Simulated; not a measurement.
# The complex V_C-Ga_C in C (Fd-3m) at charge 0

How does the lattice of C (Fd-3m) respond to V_C-Ga_C at charge 0, and which states lie at the filling edge? The model is a cell of 128 host atoms with 1 site emptied and Ga put on another atom's site.

Program: an electronic-structure code. Level of theory: plane-wave PAW DFT, PBEsol; relaxation and single points of a defect supercell. Results are calculated unless marked as measured.

## 1. The starting structure

The cell holds 127 atoms: 126 C and 1 Ga. Cell: a = 10.052 Å, b = 10.052 Å, c = 10.052 Å, α = 60.0°, β = 60.0°, γ = 60.0°. It derives from C (space group Fd-3m). Nearest the centre at fractional (0.406, 0.531, 0.531): Ga54 at 0.77 Å, C53 at 1.94 Å, C55 at 1.94 Å, C85 at 1.94 Å, C84 at 1.94 Å, C78 at 1.94 Å, C61 at 1.94 Å, C56 at 2.63 Å.

Screening for the image-charge correction: ε∞ = 5.87, ε0 = 5.87, from a response run on this crystal (DFPT, PBEsol) at that run's own cell.

The cell's shortest repeat is 10.1 Å.

The run is spin-polarised, with the moment locked to 1 μB.

## 2. Geometry, PBEsol

Each atom starts 0.05 Å or so off its site in a random direction: a symmetric start keeps its symmetry, and would miss off-centre moves and Jahn–Teller distortions. Forces are taken at one point at (¼, ¼, ¼). The electron count is odd, so at least one spin is unpaired; this run locks the moment at 1 μB.

Contents of q0_M1.relax/input.yaml:

```yaml
crystal:
  lattice:
    - [0.0, 7.10752372, 7.10752372]
    - [7.10752372, 0.0, 7.10752372]
    - [7.10752372, 7.10752372, 0.0]
  atoms:
    - { symbol: C, position: [0.0, 0.0, 0.0] }
    - { symbol: C, position: [0.0625, 0.0625, 0.0625] }
[... 19 atom lines left out ...]
    - { symbol: C, position: [0.0625, 0.5625, 0.5625] }
    - { symbol: C, position: [0.0, 0.5, 0.75] }
    - { symbol: C, position: [0.0625, 0.5625, 0.8125] }
[... 4 atom lines left out ...]
    - { symbol: C, position: [0.0, 0.75, 0.5] }
    - { symbol: C, position: [0.0625, 0.8125, 0.5625] }
    - { symbol: C, position: [0.0, 0.75, 0.75] }
[... 3 atom lines left out ...]
    - { symbol: C, position: [0.25, 0.0, 0.25] }
[... 1 atom line left out ...]
    - { symbol: C, position: [0.25, 0.0, 0.5] }
[... 3 atom lines left out ...]
    - { symbol: C, position: [0.25, 0.25, 0.0] }
[... 3 atom lines left out ...]
    - { symbol: C, position: [0.25, 0.25, 0.5] }
    - { symbol: C, position: [0.3125, 0.3125, 0.5625] }
    - { symbol: C, position: [0.25, 0.25, 0.75] }
    - { symbol: C, position: [0.3125, 0.3125, 0.8125] }
    - { symbol: C, position: [0.25, 0.5, 0.0] }
[... 2 atom lines left out ...]
    - { symbol: C, position: [0.3125, 0.5625, 0.3125] }
    - { symbol: C, position: [0.25, 0.5, 0.5] }
    - { symbol: Ga, position: [0.3125, 0.5625, 0.5625] }
    - { symbol: C, position: [0.25, 0.5, 0.75] }
    - { symbol: C, position: [0.3125, 0.5625, 0.8125] }
[... 2 atom lines left out ...]
    - { symbol: C, position: [0.25, 0.75, 0.25] }
    - { symbol: C, position: [0.3125, 0.8125, 0.3125] }
    - { symbol: C, position: [0.25, 0.75, 0.5] }
    - { symbol: C, position: [0.3125, 0.8125, 0.5625] }
    - { symbol: C, position: [0.25, 0.75, 0.75] }
[... 12 atom lines left out ...]
    - { symbol: C, position: [0.5625, 0.3125, 0.3125] }
    - { symbol: C, position: [0.5, 0.25, 0.5] }
    - { symbol: C, position: [0.5625, 0.3125, 0.5625] }
    - { symbol: C, position: [0.5, 0.25, 0.75] }
    - { symbol: C, position: [0.5625, 0.3125, 0.8125] }
[... 2 atom lines left out ...]
    - { symbol: C, position: [0.5, 0.5, 0.25] }
    - { symbol: C, position: [0.5625, 0.5625, 0.3125] }
    - { symbol: C, position: [0.5625, 0.5625, 0.5625] }
    - { symbol: C, position: [0.5, 0.5, 0.75] }
    - { symbol: C, position: [0.5625, 0.5625, 0.8125] }
[... 1 atom line left out ...]
    - { symbol: C, position: [0.5625, 0.8125, 0.0625] }
    - { symbol: C, position: [0.5, 0.75, 0.25] }
    - { symbol: C, position: [0.5625, 0.8125, 0.3125] }
    - { symbol: C, position: [0.5, 0.75, 0.5] }
[... 13 atom lines left out ...]
    - { symbol: C, position: [0.75, 0.25, 0.25] }
    - { symbol: C, position: [0.8125, 0.3125, 0.3125] }
    - { symbol: C, position: [0.75, 0.25, 0.5] }
    - { symbol: C, position: [0.8125, 0.3125, 0.5625] }
[... 4 atom lines left out ...]
    - { symbol: C, position: [0.75, 0.5, 0.25] }
    - { symbol: C, position: [0.8125, 0.5625, 0.3125] }
    - { symbol: C, position: [0.75, 0.5, 0.5] }
[... 10 atom lines left out ...]
    - { symbol: C, position: [0.8125, 0.8125, 0.8125] }
  host:
    repeats: [4, 4, 4]
    atoms:
      - { symbol: C, position: [0.0, 0.0, 0.0] }
      - { symbol: C, position: [0.25, 0.25, 0.25] }
basis:
  ecutwfc: 420
  xc_grid: 2
hamiltonian:
  xc: pbesol
  pseudopotentials: { kind: paw, paw: { folder: soft_1 }, xc_functional: pbe }
kpoints:
  mp_grid: { grid: [1, 1, 1], shift: [0.25, 0.25, 0.25] }
magnetization:
  spin_polarized: true
  initial_magnetization: 1
  spin_locking: { lock_magnetization: hard }
scf:
  occupations: { method: fixed }
  max_iter: 80
output:
  forces: true
  charged_corrections:
    epsilon: 5.87
    static_epsilon: 5.87
    defect_position: [0.40625, 0.53125, 0.53125]
relax:
  f_tol: 0.02
  max_steps: 80
  random_displacement: { amplitude: 0.05, seed: 3666 }
checkpoint:
  write: "../q0_M1.relax.run"
  compress: false
  write_wavefunctions: true
  write_every: 100000
```

Started as:

```
> dft run input.yaml --threads 4 --pin off --max-ram 15073MiB --backend cpu --events-out ev --progress --plain --runs-dir out
```

Numbers of over 12 decimals in the logs are rounded to 6 here.

What it wrote:

```text
[... repeated set-up lines and file paths are left out, and long positions are rounded to six places ...]
Engine: dft, aarch64-unknown-linux-gnu
Pseudopotentials: kind: paw
Pseudopotential: C, paw, valence charge 4, recommended cutoff 420 eV (normal), soft_1/C.paw
Pseudopotential: Ga, paw, valence charge 13, recommended cutoff 420 eV (normal), soft_1/Ga.paw
Functional definition: PBEsol
  exchange = pbesol_x
  correlation = pbesol_c
Crystal: 127 atoms, lattice volume = 718.100 Å³
Basis set: ecut = 420 eV, 14163 PW (Γ), exchange–correlation on 144×144×144 points (8 copies of the dense FFT grid, shifted against one another)
Bands: 386, of which v1, the nominal top of the filled ones, is band 259 counted from 1 (258 counted from 0)
Symmetry: 1 space group operations
k-points: 1
Non-local potential: C, projectors of the file, l = 0: 2, l = 1: 2, l = 2: 1
Non-local potential: Ga, projectors of the file, l = 0: 2, l = 1: 2, l = 2: 3, l = 3: 1
PAW form: soft (Blöchl's): semilocal exchange-correlation on the pseudo side does not see the compensation charge
PAW frozen core: C, regenerated for the run's functional, and the local potential with it (the file was generated under x = pbe(κ = 0.804, μ = 0.219515), c = pbe(β = 0.066725))
PAW frozen core: Ga, regenerated for the run's functional, and the local potential with it (the file was generated under x = pbe(κ = 0.804, μ = 0.219515), c = pbe(β = 0.066725))
PAW one-centre angular grid: C, 110 points (default); XC on 64 Gauss nodes
PAW one-centre angular grid: Ga, 590 points (default); XC on 64 Gauss nodes
Initial density: superposition of atomic densities (chi_scale 0.1, normalization cell, long waves kept (reshape's long-wave potential 0.33 eV rms))
Starting moments: Σ|m| = 1 μB on 127 of 127 sites
Initial wavefunctions: pseudopotential atomic-orbital guess
Functional: x = pbesol(κ = 0.804, μ = 0.123457), c = pbesol(β = 0.046)
SCF iter   1: F=—  HF=-34836.289106 eV  |F-HF|=—  |Δ(HF+E_count)|=         —  Δρ=7.18e-2 (↑7.18e-2 ↓7.17e-2)  dr2=1.18e2  dr2_m=2.00e-1  M=1.000 μB ∫|m|=1.003 μB  β_m=0.30  ethr=3.10e-3  ⟨swp⟩=5.0  Hψ=2606  notcnv=0  defer=250
preconditioner: auto → Resta (q_TF=auto, 2.583 Å⁻¹)  ε∞=4.3  [insulator: Δε(μ)=0.303 eV  Ē_g=17.316 eV  n_scr=180 (ndim 8)  ℏωp=31.5 eV  f_vac=0.000  ε∞_Penn≈4.3]
spin=Collinear: Resta preconditioning applied to the charge; magnetization (m = ρ↑ − ρ↓) channel mixes plain (no charge-response kernel on spin).
SCF iter   2: F=—  HF=-34815.322423 eV  |F-HF|=—  |Δ(HF+E_count)|=    2.10e1  Δρ=5.12e-2 (↑5.12e-2 ↓5.12e-2)  dr2=5.81e1  dr2_m=1.19e-1  M=1.000 μB ∫|m|=1.015 μB  β_m=0.65  ethr=3.10e-3  ⟨swp⟩=2.5  Hψ=1278  notcnv=0  defer=249
SCF iter   3: F=—  HF=-34794.250379 eV  |F-HF|=—  |Δ(HF+E_count)|=    2.11e1  Δρ=8.98e-3 (↑8.98e-3 ↓6.59e-3)  dr2=1.71e0  dr2_m=3.35e-2  M=1.000 μB ∫|m|=1.124 μB  β_m=0.63  ethr=3.10e-3  ⟨swp⟩=3.0  Hψ=1058  notcnv=0  defer=251
SCF iter   4: F=—  HF=-34793.991101 eV  |F-HF|=—  |Δ(HF+E_count)|=   2.59e-1  Δρ=4.68e-3 (↑4.68e-3 ↓3.35e-3)  dr2=4.45e-1  dr2_m=9.12e-3  M=1.000 μB ∫|m|=1.137 μB  β_m=0.59  ethr=3.31e-4  ⟨swp⟩=3.0  Hψ=1289  notcnv=0  defer=250
SCF iter   5: F=—  HF=-34793.971235 eV  |F-HF|=—  |Δ(HF+E_count)|=   1.99e-2  Δρ=1.58e-3 (↑1.58e-3 ↓1.43e-3)  dr2=3.31e-2  dr2_m=8.48e-4  M=1.000 μB ∫|m|=1.147 μB  β_m=0.67  ethr=8.61e-5  ⟨swp⟩=3.0  Hψ=1022  notcnv=0  defer=251
SCF iter   6: F=—  HF=-34793.987317 eV  |F-HF|=—  |Δ(HF+E_count)|=   1.61e-2  Δρ=7.21e-4 (↑7.21e-4 ↓6.09e-4)  dr2=1.07e-2  dr2_m=2.68e-4  M=1.000 μB ∫|m|=1.156 μB  β_m=0.60  ethr=6.40e-6  ⟨swp⟩=3.0  Hψ=1031  notcnv=0  defer=251
SCF iter   7: F=—  HF=-34793.986896 eV  |F-HF|=—  |Δ(HF+E_count)|=   4.20e-4  Δρ=1.98e-4 (↑1.97e-4 ↓1.98e-4)  dr2=5.96e-4  dr2_m=5.79e-5  M=1.000 μB ∫|m|=1.160 μB  β_m=0.64  ethr=2.08e-6  ⟨swp⟩=2.5  Hψ=1028  notcnv=0  defer=251
SCF iter   8: F=—  HF=-34793.986481 eV  |F-HF|=—  |Δ(HF+E_count)|=   4.15e-4  Δρ=8.25e-5 (↑8.25e-5 ↓6.68e-5)  dr2=6.51e-5  dr2_m=1.33e-5  M=1.000 μB ∫|m|=1.161 μB  β_m=0.66  ethr=1.15e-7  ⟨swp⟩=2.5  Hψ=1254  notcnv=0  defer=247
SCF iter   9: F=—  HF=-34793.986528 eV  |F-HF|=—  |Δ(HF+E_count)|=   4.65e-5  Δρ=4.61e-5 (↑4.61e-5 ↓2.62e-5)  dr2=1.30e-5  dr2_m=5.92e-6  M=1.000 μB ∫|m|=1.162 μB  β_m=0.81  ethr=1.93e-9  ⟨swp⟩=4.0  Hψ=1896  notcnv=0
SCF iter  10: F=—  HF=-34793.986537 eV  |F-HF|=—  |Δ(HF+E_count)|=   9.26e-6  Δρ=2.78e-5 (↑2.78e-5 ↓1.16e-5)  dr2=6.71e-6  dr2_m=2.04e-6  M=1.000 μB ∫|m|=1.162 μB  β_m=0.87  ethr=1.93e-9  ⟨swp⟩=4.0  Hψ=1801  notcnv=0
SCF iter  11: F=—  HF=-34793.986538 eV  |F-HF|=—  |Δ(HF+E_count)|=   1.28e-6  Δρ=1.58e-5 (↑1.58e-5 ↓4.79e-6)  dr2=1.76e-6  dr2_m=6.19e-7  M=1.000 μB ∫|m|=1.162 μB  β_m=0.93  ethr=1.30e-9  ⟨swp⟩=3.5  Hψ=1526  notcnv=0
SCF iter  12: F=—  HF=-34793.986539 eV  |F-HF|=—  |Δ(HF+E_count)|=   5.26e-7  Δρ=7.11e-6 (↑7.11e-6 ↓2.37e-6)  dr2=3.88e-7  dr2_m=1.17e-7  M=1.000 μB ∫|m|=1.162 μB  β_m=0.97  ethr=3.41e-10  ⟨swp⟩=3.0  Hψ=1359  notcnv=0
SCF iter  13: F=-34793.986539 eV  HF=-34793.986539 eV  |F-HF|=4.88e-8  |Δ(HF+E_count)|=   1.04e-7  Δρ=1.42e-6 (↑1.06e-6 ↓1.42e-6)  dr2=4.58e-8  dr2_m=5.57e-10  M=1.000 μB ∫|m|=1.162 μB  ethr=7.51e-11  ⟨swp⟩=3.0  Hψ=1333  notcnv=0
SCF 1 converged in 13 iterations: F = -34793.986539 eV  dr2 = 4.58e-8
  greatest PAW one-centre occupation: 0.999 electrons in one spin orbital (limit 2), on the Ga atom at site 53 (counted from 0), in its partial waves of l = 2
relax step   1: F+E_penalty+E_count = -34793.98653890 eV  Δ(F+E_penalty+E_count) = +0.000e0 eV  max|allowed force component| = 1.671e1 eV/Å  Δτ_max = 0.0000 Å  (13 SCF iters, dr2 threshold 1.00e-5 eV, accepted)
[... the SCF cycles and remarks between the steps are left out from here to the last step ...]
relax step   2: F+E_penalty+E_count = -34807.09980086 eV  Δ(F+E_penalty+E_count) = -1.311e1 eV  max|allowed force component| = 6.867e0 eV/Å  Δτ_max = 0.1559 Å  (7 SCF iters, dr2 threshold 1.00e-4 eV, accepted)
relax step   3: F+E_penalty+E_count = -34810.64479430 eV  Δ(F+E_penalty+E_count) = -3.545e0 eV  max|allowed force component| = 3.648e0 eV/Å  Δτ_max = 0.1391 Å  (6 SCF iters, dr2 threshold 1.00e-4 eV, accepted)
relax step   4: F+E_penalty+E_count = -34811.60001298 eV  Δ(F+E_penalty+E_count) = -9.552e-1 eV  max|allowed force component| = 2.024e0 eV/Å  Δτ_max = 0.1951 Å  (7 SCF iters, dr2 threshold 1.00e-4 eV, accepted)
relax step   5: F+E_penalty+E_count = -34812.17604793 eV  Δ(F+E_penalty+E_count) = -5.760e-1 eV  max|allowed force component| = 9.641e-1 eV/Å  Δτ_max = 0.2000 Å  (8 SCF iters, dr2 threshold 1.00e-4 eV, accepted)
relax step   6: F+E_penalty+E_count = -34812.31912066 eV  Δ(F+E_penalty+E_count) = -1.431e-1 eV  max|allowed force component| = 1.891e-1 eV/Å  Δτ_max = 0.1373 Å  (8 SCF iters, dr2 threshold 1.00e-4 eV, accepted)
relax step   7: F+E_penalty+E_count = -34812.31377416 eV  Δ(F+E_penalty+E_count) = +5.346e-3 eV  max|allowed force component| = 2.126e-1 eV/Å  Δτ_max = 0.0153 Å  (6 SCF iters, dr2 threshold 2.23e-6 eV, rejected (line search))
SCF iter   1: F=—  HF=-34812.324798 eV  |F-HF|=—  |Δ(HF+E_count)|=         —  Δρ=5.01e-4 (↑5.01e-4 ↓4.74e-4)  dr2=3.83e-3  dr2_m=4.53e-5  M=1.000 μB ∫|m|=1.129 μB  β_m=0.30  ethr=8.64e-6  ⟨swp⟩=5.0  Hψ=1463  notcnv=0  defer=251
SCF iter   2: F=—  HF=-34812.324182 eV  |F-HF|=—  |Δ(HF+E_count)|=   6.16e-4  Δρ=3.52e-4 (↑3.52e-4 ↓3.32e-4)  dr2=1.71e-3  dr2_m=2.46e-5  M=1.000 μB ∫|m|=1.129 μB  β_m=0.61  ethr=7.41e-7  ⟨swp⟩=1.0  Hψ=788  notcnv=0  defer=251
SCF iter   3: F=—  HF=-34812.323708 eV  |F-HF|=—  |Δ(HF+E_count)|=   4.74e-4  Δρ=4.91e-5 (↑4.76e-5 ↓4.91e-5)  dr2=6.51e-5  dr2_m=6.54e-7  M=1.000 μB ∫|m|=1.129 μB  β_m=0.62  ethr=3.31e-7  ⟨swp⟩=2.5  Hψ=1108  notcnv=0  defer=240
SCF iter   4: F=—  HF=-34812.322974 eV  |F-HF|=—  |Δ(HF+E_count)|=   7.34e-4  Δρ=1.64e-5 (↑1.54e-5 ↓1.64e-5)  dr2=9.06e-6  dr2_m=6.34e-8  M=1.000 μB ∫|m|=1.129 μB  β_m=0.62  ethr=1.26e-8  ⟨swp⟩=2.0  Hψ=913  notcnv=0  defer=240
SCF iter   5: F=—  HF=-34812.322973 eV  |F-HF|=—  |Δ(HF+E_count)|=   9.34e-7  Δρ=6.04e-6 (↑5.50e-6 ↓6.04e-6)  dr2=7.26e-7  dr2_m=8.28e-9  M=1.000 μB ∫|m|=1.129 μB  β_m=0.69  ethr=1.75e-9  ⟨swp⟩=2.0  Hψ=750  notcnv=0  defer=240
iter 6 did not close the SCF: its close was put off for a magnetic moment that had not settled (scf_convergence_deferred on its scf_iter line)
SCF iter   6: F=-34812.322973 eV  HF=-34812.322973 eV  |F-HF|=1.75e-8  |Δ(HF+E_count)|=   3.24e-9  Δρ=1.73e-6 (↑1.72e-6 ↓1.73e-6)  dr2=6.80e-8  dr2_m=8.20e-10  M=1.000 μB ∫|m|=1.129 μB  β_m=0.75  ethr=1.93e-11  ⟨swp⟩=4.0  Hψ=1818  notcnv=0
SCF iter   7: F=-34812.322973 eV  HF=-34812.322973 eV  |F-HF|=3.33e-9  |Δ(HF+E_count)|=   6.55e-9  Δρ=5.04e-7 (↑4.48e-7 ↓5.04e-7)  dr2=6.40e-9  dr2_m=7.69e-11  M=1.000 μB ∫|m|=1.129 μB  ethr=1.32e-11  ⟨swp⟩=1.5  Hψ=1724  notcnv=0
SCF 8 converged in 7 iterations: F = -34812.322973 eV  dr2 = 6.40e-9
relax step   8: F+E_penalty+E_count = -34812.32297296 eV  Δ(F+E_penalty+E_count) = -3.852e-3 eV  max|allowed force component| = 1.167e-2 eV/Å  Δτ_max = 0.0066 Å  (7 SCF iters, accepted)
NSCF: frozen V_eff on 1 k-points
the band table was solved once a step of the walk had ended and its energy, with any forces and stress, was formed, with the checks that follow a solve (3576 applications of the Hamiltonian). They found nothing against the state; [...]
SCF converged after 7 iterations
Stability checked in part: among states of this total moment the steps that led to this state did not find it unstable. No probe was made; neither looks for a lower state of another moment (fixed_total_moment; see scf.lower_state_search)
Magnetization: 1.0000 μB (259.0000 up, 258.0000 down)
Absolute magnetization: 1.1366 μB (∫|ρ↑−ρ↓|, with the PAW one-centre terms)
Spin contamination: 0.0023 ħ² per cell (⟨S²⟩ above its minimum at these occupations)
Per-site moments (μB) at R_I (Å): [(0.000193915, 0.634418), (-2.1931694285687654e-5, 0.634409), (0.000672705, 0.633885), [... 124 left out ...]
Free energy (F): -34812.322973 eV
Harris-Foulkes:  -34812.322973 eV  (|F-HF|=3.33e-9)
Internal energy: -34812.322973 eV  (E = F + TS)
E sigma→0 (E₀):  -34812.322973 eV
Fermi energy:    14.693015 (↑ 14.693015, ↓ 13.334196) eV
--- Per-component energies (eV) ---
  E_band       = 2294.158244
  E_kinetic    = 11479.111640
  E_local      = -8149.712624  (includes V_loc(G=0)·N_el)
  E_nonlocal   = 2806.982544
  E_hartree    = 2512.828684
  E_xc         = -6048.242265
  E_vxc        = -7471.817039  (∫ρ·V_xc dr)
  E_paw        = -14061.366215  (= ΣΔE_a)
  E_vpaw       = -1396.065493  (= ΣTr[D̂ρ^β])
  E_aug_tail   = 0.002327  (compensation charges beyond the density's cutoff)
  E_ewald      = -23355.448705
  E_core_change = 3.521640  (= ΣΔE_core)
  E_smearing   = -0.000000  (= −TS)
  E_closure    = 0.000000  (closes the sum)
  Σ components = -34812.322973   (vs F -34812.322973, Δ=0.00e0)
--- Forces (eV/Å), atoms counted from 1 ---
  atom   1  C      0.00087354    -0.00116094    -0.00068883
  atom   2  C     -0.00288324     0.00051016     0.00057605
  [... 50 atoms left out ...]
  atom  53  C      0.00013335    -0.00407376    -0.00688605
  atom  54  Ga    -0.01166785     0.00100949    -0.00878298
  atom  55  C     -0.00148578    -0.00085107    -0.00465768
  [... 5 atoms left out ...]
  atom  61  C     -0.00002303    -0.00425100    -0.00200039
  [... 16 atoms left out ...]
  atom  78  C     -0.00485840    -0.00206679     0.00186175
  [... 5 atoms left out ...]
  atom  84  C     -0.00540819     0.00214919    -0.00187517
  atom  85  C     -0.00203100     0.00238047     0.00074409
  atom  86  C      0.00296727     0.00400424     0.00434719
  [... 3 atoms left out ...]
  atom  90  C     -0.00184850     0.00062652    -0.00119880
  [... 1 atom left out ...]
  atom  92  C      0.00436772     0.00373866     0.00519643
  [... 35 atoms left out ...]
  max |Σ_I F_I| component: 1.51e-5 eV/Å
--- Band table (eV) ---
  k-point 0 ↑: bands = ["-8.0064", "-7.1486", "-6.6212", "-6.5837", [... 378 left out ...] "24.3764", "24.3869", "24.5227", "24.5490"]
  k-point 0 ↓: bands = ["-7.9994", "-7.1418", "-6.6146", "-6.5791", [... 378 left out ...] "24.3913", "24.3955", "24.5265", "24.5542"]
--- Relaxed structure (8 steps of the walk, 7 accepted, 0 SCFs on fresh bases) ---
  F+E_penalty+E_count = -34812.32297296 eV   max|allowed force component| = 1.167e-2 eV/Å
  atoms:
    - { symbol: C, position: [-0.000847, 0.000138, 0.000152] }
    - { symbol: C, position: [0.061810, 0.062612, 0.062625] }
    [... 50 atoms left out ...]
    - { symbol: C, position: [0.250521, 0.492470, 0.492471] }
    - { symbol: Ga, position: [0.405443, 0.531472, 0.531426] }
    - { symbol: C, position: [0.249704, 0.493407, 0.764911] }
    [... 5 atoms left out ...]
    - { symbol: C, position: [0.249699, 0.764907, 0.493413] }
    [... 16 atoms left out ...]
    - { symbol: C, position: [0.561192, 0.297919, 0.569456] }
    [... 5 atoms left out ...]
    - { symbol: C, position: [0.561195, 0.569446, 0.297925] }
    - { symbol: C, position: [0.560413, 0.570359, 0.570367] }
    - { symbol: C, position: [0.499228, 0.501430, 0.753503] }
    [... 3 atoms left out ...]
    - { symbol: C, position: [0.498699, 0.753340, 0.246943] }
    [... 1 atom left out ...]
    - { symbol: C, position: [0.499229, 0.753487, 0.501442] }
    [... 35 atoms left out ...]
```

It took 4.3 min on 4 threads of Arm Neoverse V2, shared host; peak memory 3.3 GiB; 17 min of CPU time.

The steps of the relaxation:

| step | energy less that of the first step (eV) | largest force component (eV/Å) |
| --- | --- | --- |
| 1 | 0.0000 | 16.7080 |
| 2 | -13.1133 | 6.8670 |
| 3 | -16.6583 | 3.6476 |
| 4 | -17.6135 | 2.0237 |
| 5 | -18.1895 | 0.9641 |
| 6 | -18.3326 | 0.1891 |
| 7 | -18.3272 | 0.2126 |
| 8 | -18.3364 | 0.0117 |

Relaxation step 7 was tried and not accepted.

The atoms that moved most (Å, from the sites as typed, ahead of the random displacement):

| atom | dx | dy | dz | length |
| --- | --- | --- | --- | --- |
| Ga54 | -0.440 | 0.441 | 0.441 | 0.763 |
| C84 | -0.053 | -0.112 | 0.041 | 0.131 |
| C78 | -0.053 | 0.041 | -0.112 | 0.130 |
| C61 | 0.060 | -0.048 | 0.105 | 0.130 |
| C55 | 0.060 | 0.105 | -0.048 | 0.130 |
| C85 | 0.113 | 0.042 | 0.042 | 0.128 |
| C53 | -0.106 | -0.049 | -0.049 | 0.126 |
| C108 | 0.028 | -0.029 | -0.021 | 0.045 |

The largest force component ends at 0.0117 eV/Å, within the tolerance of 0.02 eV/Å. The energy fell by 18.34 eV, counted from the randomly displaced start.

The atoms nearest to the centre after the run:

| atom | distance (Å) |
| --- | --- |
| Ga54 | 0.007 |
| C85 | 2.021 |
| C84 | 2.029 |
| C78 | 2.029 |
| C53 | 2.031 |
| C61 | 2.036 |
| C55 | 2.036 |
| C90 | 2.656 |
| C79 | 2.656 |
| C60 | 2.659 |
| C48 | 2.659 |
| C92 | 2.663 |
| C86 | 2.663 |
| C83 | 2.665 |
| C77 | 2.665 |
| C62 | 2.666 |

[end of part 1 of 2]

[Logs are printed without paths, hosts, clocks, repeated set-up lines and the standing remarks that a program may print on its own settings, such as how far it seeks lower states.]

[Hosts, paths, dates, database ids (printed as entryN), source tags and the programs' standing remarks are cut or masked in the printed files.]

[A defect's name tells the site on which it was built; relaxed atoms can leave that site.]

[For some hosts the program warned that the k-mesh of the response run may be too coarse for force constants and the static dielectric constant; such warnings are not shown here.]
